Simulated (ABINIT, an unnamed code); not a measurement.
BaMg2Sb2 (P-3m1), treated twice.

It takes space group P-3m1 (No. 164, trigonal). The conventional cell has a = 4.770 Å, b = 4.770 Å, c = 8.100 Å, α = 90.00°, β = 90.00°, γ = 120.00°. Nearest to Ba lie 6 Sb at 3.51 Å. Mg has 4 Sb at 2.89 Å nearest. Nearest to Sb lie 4 Mg at 2.89 Å and 3 Ba at 3.51 Å. Farther neighbours are not listed.

```xyz
5
Lattice="4.7700 0.0000 0.0000 -2.3850 4.1309 0.0000 0.0000 0.0000 8.1000" Properties=species:S:1:pos:R:3 pbc="T T T"
Ba    0.0000    0.0000    0.0000
Mg    0.0000    2.7540    5.0601
Mg    2.3850    1.3770    3.0399
Sb    0.0000    2.7540    2.1708
Sb    2.3850    1.3770    5.9292
```

The cell and positions come from the Crystallography Open Database and are kept as given unless a step says otherwise. Spin-orbit coupling is left out unless a run names it.

The first (ABINIT, G0W0 on LDA, norm-conserving files, 3×3×1 mesh, 143 bands, screening to 114.3 eV, Godby-Needs plasmon pole) moved the gap on the mesh from 1.04 eV to 1.35 eV.

**Question.** What gap does the second give (ABINIT, one-shot COHSEX on LDA, norm-conserving files, 3×3×1 mesh, 143 bands, screening to 114.3 eV, static)?

1.84 eV, that is +0.48 eV from the first. The static limit lacks the factor Z and usually overshoots.

In the one-shot COHSEX run levels were corrected at 2 k points alone, so a gap called «on the mesh» is the least over those, and an edge elsewhere would be missed.

A denser mesh or path gives a starting gap of 0.78 eV: the GW mesh misses a band edge, so its gaps are not the fundamental one.

Wall times in the study that this comes from, which may hold more runs than are used here (ABINIT, LDA, BaMg2Sb2, 5 atoms, cutoff 40 Ha), all on 4 MPI ranks of Intel Xeon Platinum 8488C (Sapphire Rapids), shared host:

| run | k-mesh | bands | screening cutoff | frequencies | wall time |
| --- | --- | --- | --- | --- | --- |
| SCF | 6×6×4 | – | – | – | 3.2 min |
| states at fixed density | 3×3×1 | 325 | – | – | 5 min |
| screening | 3×3×1 | 143 | 4.2 Ha | plasmon pole | 41 s |
| G0W0 self-energy | 3×3×1 | 143 | 4.2 Ha | plasmon pole | 14 s |
| one-shot COHSEX self-energy | 3×3×1 | 143 | 4.2 Ha | – | 6.3 s |

Each time is that of one step. Some steps read the files of earlier runs, which need not all be listed here.

[Paths, hosts, dates, memory and timing lines, banners, echoed tables and standing remarks are left out of the program output.]

[Logs are printed without paths, hosts, clocks, repeated set-up lines and the standing remarks that a program may print on its own settings, such as how far it seeks lower states.]

[Runs of the session that timed out or met a known fault of the program may be left out.]

[Hosts, paths, dates, database ids (printed as entryN), source tags and the programs' standing remarks are cut or masked in the printed files.]

[G0W0 gaps are taken among the corrected bands and points alone; a level outside them can change the order at an edge.]

[Where the unnamed code stands beside ABINIT at settings called matched, ABINIT's density can come from a denser mesh and the files from another edition; pairs whose starting gaps differed by over 0.03 eV were left out, so agreement reads better than it is.]
